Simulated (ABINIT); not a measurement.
**AlN (P6_3/mmc): G0W0 in ABINIT against the bands in the self-energy**

Wanted: the cheapest bands in the self-energy that holds the gap of AlN (P6_3/mmc).

Main program and level: ABINIT 10.8.3; LDA and many-body steps on it, plane waves.

## (1) The structure

Symmetry: P6_3/mmc, No. 194, hexagonal system. The conventional cell has a = 3.312 Å, b = 3.312 Å, c = 4.188 Å, α = 90.00°, β = 90.00°, γ = 120.00°. Al has 5 N at 1.91 to 2.09 Å nearest. Nearest to N lie 5 Al at 1.91 to 2.09 Å. Farther neighbours and most contacts between anions are not listed.

The cell and positions are those that the Materials Project relaxed with its own functionals (PBE, PBE+U or r2SCAN), kept fixed. This is not the form that AlN usually takes at ambient conditions.

## (2) Screening, 3×3×2 mesh, 72 bands, screening to 176.9 eV

This step: ABINIT 10.8.3; RPA screening on LDA, plane waves, norm-conserving pseudopotentials.

The RPA dielectric matrix is built and inverted for each q.

Input file run.abi:

```
acell 3*1.0 Angstrom
rprim 
  3.312115741816 -0.000000000004 0.000000000000
  -1.656057870905 2.868376372688 0.000000000000
  0.000000000000 0.000000000000 4.187563000000
ntypat 2
znucl 13 7
natom 4
typat 1 1 2 2
xred 
  0.333333333333 0.666666666667 0.750000000000
  0.666666666667 0.333333333333 0.250000000000
  0.333333333333 0.666666666667 0.250000000000
  0.666666666667 0.333333333333 0.750000000000
pp_dirpath "pseudos"
pseudos "Al.upf, N.upf"
ecut 36
ngkpt 3 3 2
nshiftk 1
shiftk 0 0 0
kptopt 1
chksymbreak 0
istwfk *1
occopt 1
irdwfk 1
optdriver 3
nband 72
ecuteps 6.5
inclvkb 2
awtr 1
symchi 1
indata_prefix "in"
outdata_prefix "out"
tmpdata_prefix "tmp"
```

Started as:

```sh
> OMP_NUM_THREADS=1 mpirun -n 4 abinit run.abi > log
```

Log:

```text
.Version 10.8.3 of ABINIT. v10.8.2 released Aug 2026.

 Symmetries : space group P6_3/m m c (#194); Bravais hP (primitive hexag.)
[... echo of the input left out ...]
== DATASET  1 ==================================================================
-   mpi_nproc: 4, omp_nthreads: 1 (-1 if OMP is not activated)

--- !DatasetInfo
iteration_state: {dtset: 1, }
dimensions: {natom: 4, nkpt: 6, mband: 72, nsppol: 1, nspinor: 1, nspden: 1, mpw: 2794, }
cutoff_energies: {ecut:  36.0, pawecutdg:  -1.0, }
electrons: {nelect:   1.60000000E+01, charge:   0.00000000E+00, occopt:   1.00000000E+00, tsmear:   1.00000000E-02, }

 SCREENING: Calculation of the susceptibility and dielectric matrices

 Based on a program developped by R.W. Godby, V. Olevano, G. Onida, and L. Reining.
 Incorporated in ABINIT by V. Olevano, G.-M. Rignanese, and M. Torrent.
.Using double precision arithmetic ; gwpc =  8

[... cell and pseudopotentials left out ...]
--------------------------------------------------------------------------------

 ==== K-mesh for the wavefunctions ====
 Number of points in the irreducible wedge :     6
[... list of points left out ...]
 Together with 24 symmetry operations and time-reversal symmetry
 yields    18 points in the full Brillouin Zone.

 ==== Q-mesh for the screening function ====
 Number of points in the irreducible wedge :     6
[... list of points left out ...]
 Together with 24 symmetry operations and time-reversal symmetry
 yields    18 points in the full Brillouin Zone.

 setmesh: FFT mesh size selected  =    24x   24x   32
          total number of points  =        18432

 vcoul_init : cutoff-mode = AUXILIARY_FUNCTION
 q-points for optical limit:   1
     1)      0.000010    0.000020    0.000030

- screening: taking advantage of time-reversal symmetry
- Maximum band index for partially occupied states nbvw = 8
- Remaining bands to be divided among processors   nbcw = 64
- Number of bands treated by each node ~16

 Number of electrons calculated from density =   16.0000; Expected =   16.0000
 average of density, n =  0.059596
 r_s =    1.5882
 omega_plasma =   23.5486 [eV]

 calculating chi0 at frequencies [eV] :
  1    0.000000E+00    0.000000E+00
  2    0.000000E+00    2.354864E+01

--------------------------------------------------------------------------------
  q-point number  1        q = ( 0.000000, 0.000000, 0.000000) [r.l.u.]
--------------------------------------------------------------------------------
[... chi0 elements left out ...]
 For q-point:  0.000010 0.000020 0.000030
  dielectric constant =   4.8126
  dielectric constant without local fields =   5.2906

  Average fulfillment of the sum rule on Im[epsilon] for q-point    1 :     70.52  [%]
[... wings left out ...]
  q-point number  2        q = ( 0.333333, 0.000000, 0.000000) [r.l.u.]
--------------------------------------------------------------------------------
[... chi0 elements left out ...]
  Average fulfillment of the sum rule on Im[epsilon] for q-point    2 :     78.59  [%]

 [... 4 further q-points ...]
```

Run time: 4.4 s. Hardware: 4 MPI ranks of Arm Neoverse V2, shared host; peak memory 0.5 GiB.

Numbers from this step:

- ε∞ with local fields, on this mesh, along the program's q direction: 4.813
- the same without local fields: 5.291
- plasma frequency: 23.55 eV
- plane waves in the screening matrix: 225

Local fields lower ε∞ by 9 %. On a Γ-centred mesh this coarse the value itself is usually too large, while a short band sum pulls it down.

## (3) 16 bands

This step: G0W0 on LDA, plane waves, norm-conserving pseudopotentials.

Edit run.abi of step 2 so:

```diff
@@ -25,8 +25,15 @@
 irdwfk 1
-optdriver 3
-nband 72
+optdriver 4
+nband 16
+gwcalctyp 0
+ecutsigx 36
+symsigma 1
+nkptgw 1
+kptgw 
+  0.0000000000 0.0000000000 0.0000000000
+bdgw 
+  6 10
 ecuteps 6.5
-inclvkb 2
-awtr 1
-symchi 1
+irdscr 1
+ppmodel 1
 indata_prefix "in"
```

Log:

```text
.Version 10.8.3 of ABINIT. v10.8.2 released Aug 2026.

 Symmetries : space group P6_3/m m c (#194); Bravais hP (primitive hexag.)
[... echo of the input left out ...]
== DATASET  1 ==================================================================
-   mpi_nproc: 4, omp_nthreads: 1 (-1 if OMP is not activated)

--- !DatasetInfo
iteration_state: {dtset: 1, }
dimensions: {natom: 4, nkpt: 6, mband: 16, nsppol: 1, nspinor: 1, nspden: 1, mpw: 2794, }
cutoff_energies: {ecut:  36.0, pawecutdg:  -1.0, }
electrons: {nelect:   1.60000000E+01, charge:   0.00000000E+00, occopt:   1.00000000E+00, tsmear:   1.00000000E-02, }

 SIGMA: Calculation of the GW corrections

 Based on a program developped by R.W. Godby, V. Olevano, G. Onida, and L. Reining.
 Incorporated in ABINIT by V. Olevano, G.-M. Rignanese, and M. Torrent.
.Using double precision arithmetic ; gwpc =  8

[... cell and pseudopotentials left out ...]
--------------------------------------------------------------------------------

 ==== K-mesh for the wavefunctions ====
 Number of points in the irreducible wedge :     6
[... list of points left out ...]
 Together with 24 symmetry operations and time-reversal symmetry
 yields    18 points in the full Brillouin Zone.

 ==== Q-mesh for screening function ====
 Number of points in the irreducible wedge :     6
[... list of points left out ...]
 Together with 24 symmetry operations and time-reversal symmetry
 yields    18 points in the full Brillouin Zone.

 vcoul_init : cutoff-mode = AUXILIARY_FUNCTION
 q-points for optical limit:   1
     1)      0.000010    0.000020    0.000030
 setmesh: FFT mesh size selected  =    36x   36x   48
          total number of points  =        62208

 Number of electrons calculated from density =   16.0000; Expected =   16.0000
 average of density, n =  0.059596
 r_s =    1.5882
 omega_plasma =   23.5486 [eV]

 === KS Band Gaps ===
  >>>> For spin  1
   Minimum direct gap =   3.2978 [eV], located at k-point      :   0.0000  0.0000  0.0000
   Fundamental gap    =   3.2978 [eV], Top of valence bands at :   0.0000  0.0000  0.0000
                                       Bottom of conduction at :   0.0000  0.0000  0.0000
 SIGMA fundamental parameters:
 PLASMON POLE MODEL  1
 number of plane-waves for SigmaX                 2763
 number of plane-waves for SigmaC and W            225
 number of plane-waves for wavefunctions          2763
 number of bands                                    16
 number of independent spin polarizations            1
 number of spinorial components                      1
 number of k-points in IBZ                           6
 number of q-points in IBZ                           6
 number of symmetry operations                      24
 number of k-points in BZ                           18
 number of q-points in BZ                           18
 number of frequencies for dSigma/dE                 9
 frequency step for dSigma/dE [eV]                0.25
 number of omega for Sigma on real axis              0
 max omega for Sigma on real axis  [eV]           0.00
 zcut for avoiding poles [eV]                     0.10

 EPSILON^-1 parameters (SCR file):
 dimension of the eps^-1 matrix on file            225
 dimension of the eps^-1 matrix used               225
 number of plane-waves for wavefunctions          2763
 number of bands                                    72
 number of q-points in IBZ                           6
 number of frequencies                               2
 number of real frequencies                          1
 number of imag frequencies                          1

 matrix elements of self-energy operator (all in [eV])

 Perturbative Calculation

--- !SelfEnergy_ee
iteration_state: {dtset: 1, }
kpoint     : [   0.000,    0.000,    0.000, ]
spin       : 1
KS_gap     :    3.298
QP_gap     :    4.299
Delta_QP_KS:    1.001
data: !SigmaeeData |
     Band     E0 <VxcDFT>   SigX SigC(E0)      Z dSigC/dE  Sig(E)    E-E0       E
        6   5.877 -16.550 -20.610   4.689   0.804  -0.244 -16.044   0.506   6.383
        7   5.877 -16.550 -20.610   4.689   0.804  -0.244 -16.044   0.506   6.383
        8   7.479 -17.371 -20.916   4.465   0.807  -0.239 -16.628   0.743   8.222
        9  10.777 -12.544  -7.617  -2.825   0.830  -0.205 -10.800   1.744  12.521
       10  11.740 -10.531  -5.315  -2.868   0.849  -0.178  -8.538   1.993  13.732

== END DATASET(S) ==============================================================
================================================================================

 -outvars: echo values of variables after computation  --------
           etotal      0.0000000000E+00
            nband          16
             nkpt           6
          spgroup         194
 [... the other variables as echoed above ...]

 Calculation completed.
```

Wall time 2.1 s (4 MPI ranks); peak memory 0.12 GiB; 8.2 s of CPU time.

Numbers from this step:

```
G0W0 gap on the points computed              : 4.299 eV
starting gap on the mesh                     : 3.298 eV
k of the valence top                         : 0, 0, 0
k of the conduction bottom                   : 0, 0, 0
Z at the valence top                         : 0.807
Z at the conduction bottom                   : 0.83
least direct G0W0 gap on the computed points : 4.299 eV
```

## (4) 24 bands

The self-energy is evaluated for the states that the input lists, and the levels follow from it, in one-shot runs by the linearised quasiparticle equation.

Edit run.abi of step 3 so:

```diff
@@ -26,3 +26,3 @@
 optdriver 4
-nband 16
+nband 24
 gwcalctyp 0
```

Log:

```text
.Version 10.8.3 of ABINIT. v10.8.2 released Aug 2026.

 Symmetries : space group P6_3/m m c (#194); Bravais hP (primitive hexag.)
[... echo of the input left out ...]
== DATASET  1 ==================================================================
-   mpi_nproc: 4, omp_nthreads: 1 (-1 if OMP is not activated)

--- !DatasetInfo
iteration_state: {dtset: 1, }
dimensions: {natom: 4, nkpt: 6, mband: 24, nsppol: 1, nspinor: 1, nspden: 1, mpw: 2794, }
cutoff_energies: {ecut:  36.0, pawecutdg:  -1.0, }
electrons: {nelect:   1.60000000E+01, charge:   0.00000000E+00, occopt:   1.00000000E+00, tsmear:   1.00000000E-02, }

 SIGMA: Calculation of the GW corrections

 Based on a program developped by R.W. Godby, V. Olevano, G. Onida, and L. Reining.
 Incorporated in ABINIT by V. Olevano, G.-M. Rignanese, and M. Torrent.
.Using double precision arithmetic ; gwpc =  8

[... cell and pseudopotentials left out ...]
--------------------------------------------------------------------------------

 ==== K-mesh for the wavefunctions ====
 Number of points in the irreducible wedge :     6
[... list of points left out ...]
 Together with 24 symmetry operations and time-reversal symmetry
 yields    18 points in the full Brillouin Zone.

 ==== Q-mesh for screening function ====
 Number of points in the irreducible wedge :     6
[... list of points left out ...]
 Together with 24 symmetry operations and time-reversal symmetry
 yields    18 points in the full Brillouin Zone.

 vcoul_init : cutoff-mode = AUXILIARY_FUNCTION
 q-points for optical limit:   1
     1)      0.000010    0.000020    0.000030
 setmesh: FFT mesh size selected  =    36x   36x   48
          total number of points  =        62208

 Number of electrons calculated from density =   16.0000; Expected =   16.0000
[...]
number of q-points in IBZ                           6
 number of symmetry operations                      24
 number of k-points in BZ                           18
 number of q-points in BZ                           18
 number of frequencies for dSigma/dE                 9
 frequency step for dSigma/dE [eV]                0.25
 number of omega for Sigma on real axis              0
 max omega for Sigma on real axis  [eV]           0.00
 zcut for avoiding poles [eV]                     0.10

 EPSILON^-1 parameters (SCR file):
 dimension of the eps^-1 matrix on file            225
 dimension of the eps^-1 matrix used               225
 number of plane-waves for wavefunctions          2763
 number of bands                                    72
 number of q-points in IBZ                           6
 number of frequencies                               2
 number of real frequencies                          1
 number of imag frequencies                          1

 matrix elements of self-energy operator (all in [eV])

 Perturbative Calculation

--- !SelfEnergy_ee
iteration_state: {dtset: 1, }
kpoint     : [   0.000,    0.000,    0.000, ]
spin       : 1
KS_gap     :    3.298
QP_gap     :    4.333
Delta_QP_KS:    1.035
data: !SigmaeeData |
     Band     E0 <VxcDFT>   SigX SigC(E0)      Z dSigC/dE  Sig(E)    E-E0       E
        6   5.877 -16.550 -20.610   4.257   0.799  -0.252 -16.393   0.157   6.034
        7   5.877 -16.550 -20.610   4.257   0.799  -0.252 -16.393   0.157   6.034
        8   7.479 -17.371 -20.916   4.013   0.801  -0.249 -16.996   0.375   7.854
        9  10.777 -12.544  -7.617  -3.215   0.824  -0.214 -11.134   1.410  12.187
       10  11.740 -10.531  -5.315  -3.488   0.837  -0.194  -9.084   1.446  13.186

== END DATASET(S) ==============================================================
================================================================================

 -outvars: echo values of variables after computation  --------
           etotal      0.0000000000E+00
            nband          24
             nkpt           6
          spgroup         194
 [... the other variables as echoed above ...]

 Calculation completed.
```

Run time: 2.3 s. Hardware: 4 MPI ranks; peak memory 0.12 GiB.

Numbers from this step:

```yaml
g0w0_gap_on_the_points_computed: 4.333 eV
starting_gap_on_the_mesh: 3.298 eV
k_of_the_valence_top: 0, 0, 0
k_of_the_conduction_bottom: 0, 0, 0
z_at_the_valence_top: 0.801
z_at_the_conduction_bottom: 0.824
least_direct_g0w0_gap_on_the_computed_points: 4.333 eV
```

The gap on the mesh goes from 3.30 eV to 4.33 eV, a correction of +1.04 eV.

## (5) 45 bands

Edit run.abi of step 4 so:

```diff
@@ -26,3 +26,3 @@
 optdriver 4
-nband 24
+nband 45
 gwcalctyp 0
```

Log:

```text
.Version 10.8.3 of ABINIT. v10.8.2 released Aug 2026.

 Symmetries : space group P6_3/m m c (#194); Bravais hP (primitive hexag.)
[... echo of the input left out ...]
== DATASET  1 ==================================================================
-   mpi_nproc: 4, omp_nthreads: 1 (-1 if OMP is not activated)

--- !DatasetInfo
iteration_state: {dtset: 1, }
dimensions: {natom: 4, nkpt: 6, mband: 45, nsppol: 1, nspinor: 1, nspden: 1, mpw: 2794, }
cutoff_energies: {ecut:  36.0, pawecutdg:  -1.0, }
[...]
8   7.479 -17.371 -20.916   3.450   0.795  -0.258 -17.446  -0.075   7.404
        9  10.777 -12.544  -7.617  -3.641   0.818  -0.222 -11.491   1.052  11.829
       10  11.740 -10.531  -5.315  -3.924   0.832  -0.202  -9.456   1.075  12.814

== END DATASET(S) ==============================================================
================================================================================

 -outvars: echo values of variables after computation  --------
           etotal      0.0000000000E+00
            nband          45
             nkpt           6
          spgroup         194
 [... the other variables as echoed above ...]

 Calculation completed.
```

Run time: 2.6 s. Hardware: 4 MPI ranks; peak memory 0.13 GiB; 10 s of CPU time.

Numbers from this step:

| Quantity | Value |
| --- | --- |
| G0W0 gap on the points computed | 4.425 eV |
| starting gap on the mesh | 3.298 eV |
| k of the valence top | 0, 0, 0 |
| k of the conduction bottom | 0, 0, 0 |
| least direct G0W0 gap on the computed points | 4.425 eV |

Against the run before, the gap moves by +0.092 eV.

## (6) 72 bands

Edit run.abi of step 5 so:

```diff
@@ -26,3 +26,3 @@
 optdriver 4
-nband 45
+nband 72
 gwcalctyp 0
```

Log:

```text
.Version 10.8.3 of ABINIT. v10.8.2 released Aug 2026.

 Symmetries : space group P6_3/m m c (#194); Bravais hP (primitive hexag.)
[... echo of the input left out ...]
== DATASET  1 ==================================================================
-   mpi_nproc: 4, omp_nthreads: 1 (-1 if OMP is not activated)

--- !DatasetInfo
iteration_state: {dtset: 1, }
dimensions: {natom: 4, nkpt: 6, mband: 72, nsppol: 1, nspinor: 1, nspden: 1, mpw: 2794, }
cutoff_energies: {ecut:  36.0, pawecutdg:  -1.0, }
[...]
8   7.479 -17.371 -20.916   3.156   0.793  -0.261 -17.679  -0.309   7.170
        9  10.777 -12.544  -7.617  -3.810   0.817  -0.224 -11.632   0.912  11.689
       10  11.740 -10.531  -5.315  -4.077   0.830  -0.204  -9.586   0.945  12.685

== END DATASET(S) ==============================================================
================================================================================

 -outvars: echo values of variables after computation  --------
           etotal      0.0000000000E+00
            nband          72
             nkpt           6
          spgroup         194
 [... the other variables as echoed above ...]

 Calculation completed.
```

Run time: 3 s. Hardware: 4 MPI ranks; peak memory 0.13 GiB; 12 s of CPU time.

This step gave:

| Property | Result |
| --- | --- |
| G0W0 gap on the points computed | 4.519 eV |
| starting gap on the mesh | 3.298 eV |
| k of the valence top | 0, 0, 0 |
| k of the conduction bottom | 0, 0, 0 |
| least direct G0W0 gap on the computed points | 4.519 eV |

Against the run before, the gap moves by +0.094 eV.

## (7) Side by side

Times are wall times on 4 MPI ranks of Arm Neoverse V2, shared host, good to a factor of about two. A run's time includes the screening step that it read.

| run | mesh | bands | screening cutoff (eV) | DFT gap (eV) | gap on the mesh (eV) | direct (eV) | ε∞ used | time |
| --- | --- | --- | --- | --- | --- | --- | --- | --- |
| 16 bands | 3×3×2 | 16 | 176.9 | 3.298 | 4.299 | 4.299 | 4.81 | 6.5 s |
| 24 bands | 3×3×2 | 24 | 176.9 | 3.298 | 4.333 | 4.333 | 4.81 | 6.7 s |
| 45 bands | 3×3×2 | 45 | 176.9 | 3.298 | 4.425 | 4.425 | 4.81 | 7 s |
| 72 bands | 3×3×2 | 72 | 176.9 | 3.298 | 4.519 | 4.519 | 4.81 | 7.4 s |

## (8) Results

| Quantity | Value |
| --- | --- |
| 16 bands | 4.299 eV |
| 24 bands | 4.333 eV |
| 45 bands | 4.425 eV |
| 72 bands | 4.519 eV |
| known limits | not at the basis limit; coarse k mesh |

**Reading.** The setting moved: bands in the self-energy. From 16 bands to 72 bands the gap moves by +0.22 eV. The last step still moves it by +0.094 eV. Bands and screening cutoff are coupled, so a series along one setting does not show full convergence. Bands and cutoff are finite, so the gap is not at the basis limit. The miss can reach some tenths of an eV and take either sign; the mesh is an error of its own. In the G0W0 runs levels were corrected at 1 k point alone, so a gap called «on the mesh» is the least over those, and an edge elsewhere would be missed. The 3×3×2 mesh is coarse for this cell, which bears on the long-range parts of exchange and screening.

[Paths, hosts, dates, memory and timing lines, banners, echoed tables and standing remarks are left out of the program output.]

[Logs are printed without paths, hosts, clocks, repeated set-up lines and the standing remarks that a program may print on its own settings, such as how far it seeks lower states.]

[Runs of the session that timed out or met a known fault of the program may be left out.]

[Hosts, paths, dates, database ids (printed as entryN), source tags and the programs' standing remarks are cut or masked in the printed files.]

[G0W0 gaps are taken among the corrected bands and points alone; a level outside them can change the order at an edge.]

[Where the unnamed code stands beside ABINIT at settings called matched, ABINIT's density can come from a denser mesh and the files from another edition; pairs whose starting gaps differed by over 0.03 eV were left out, so agreement reads better than it is.]
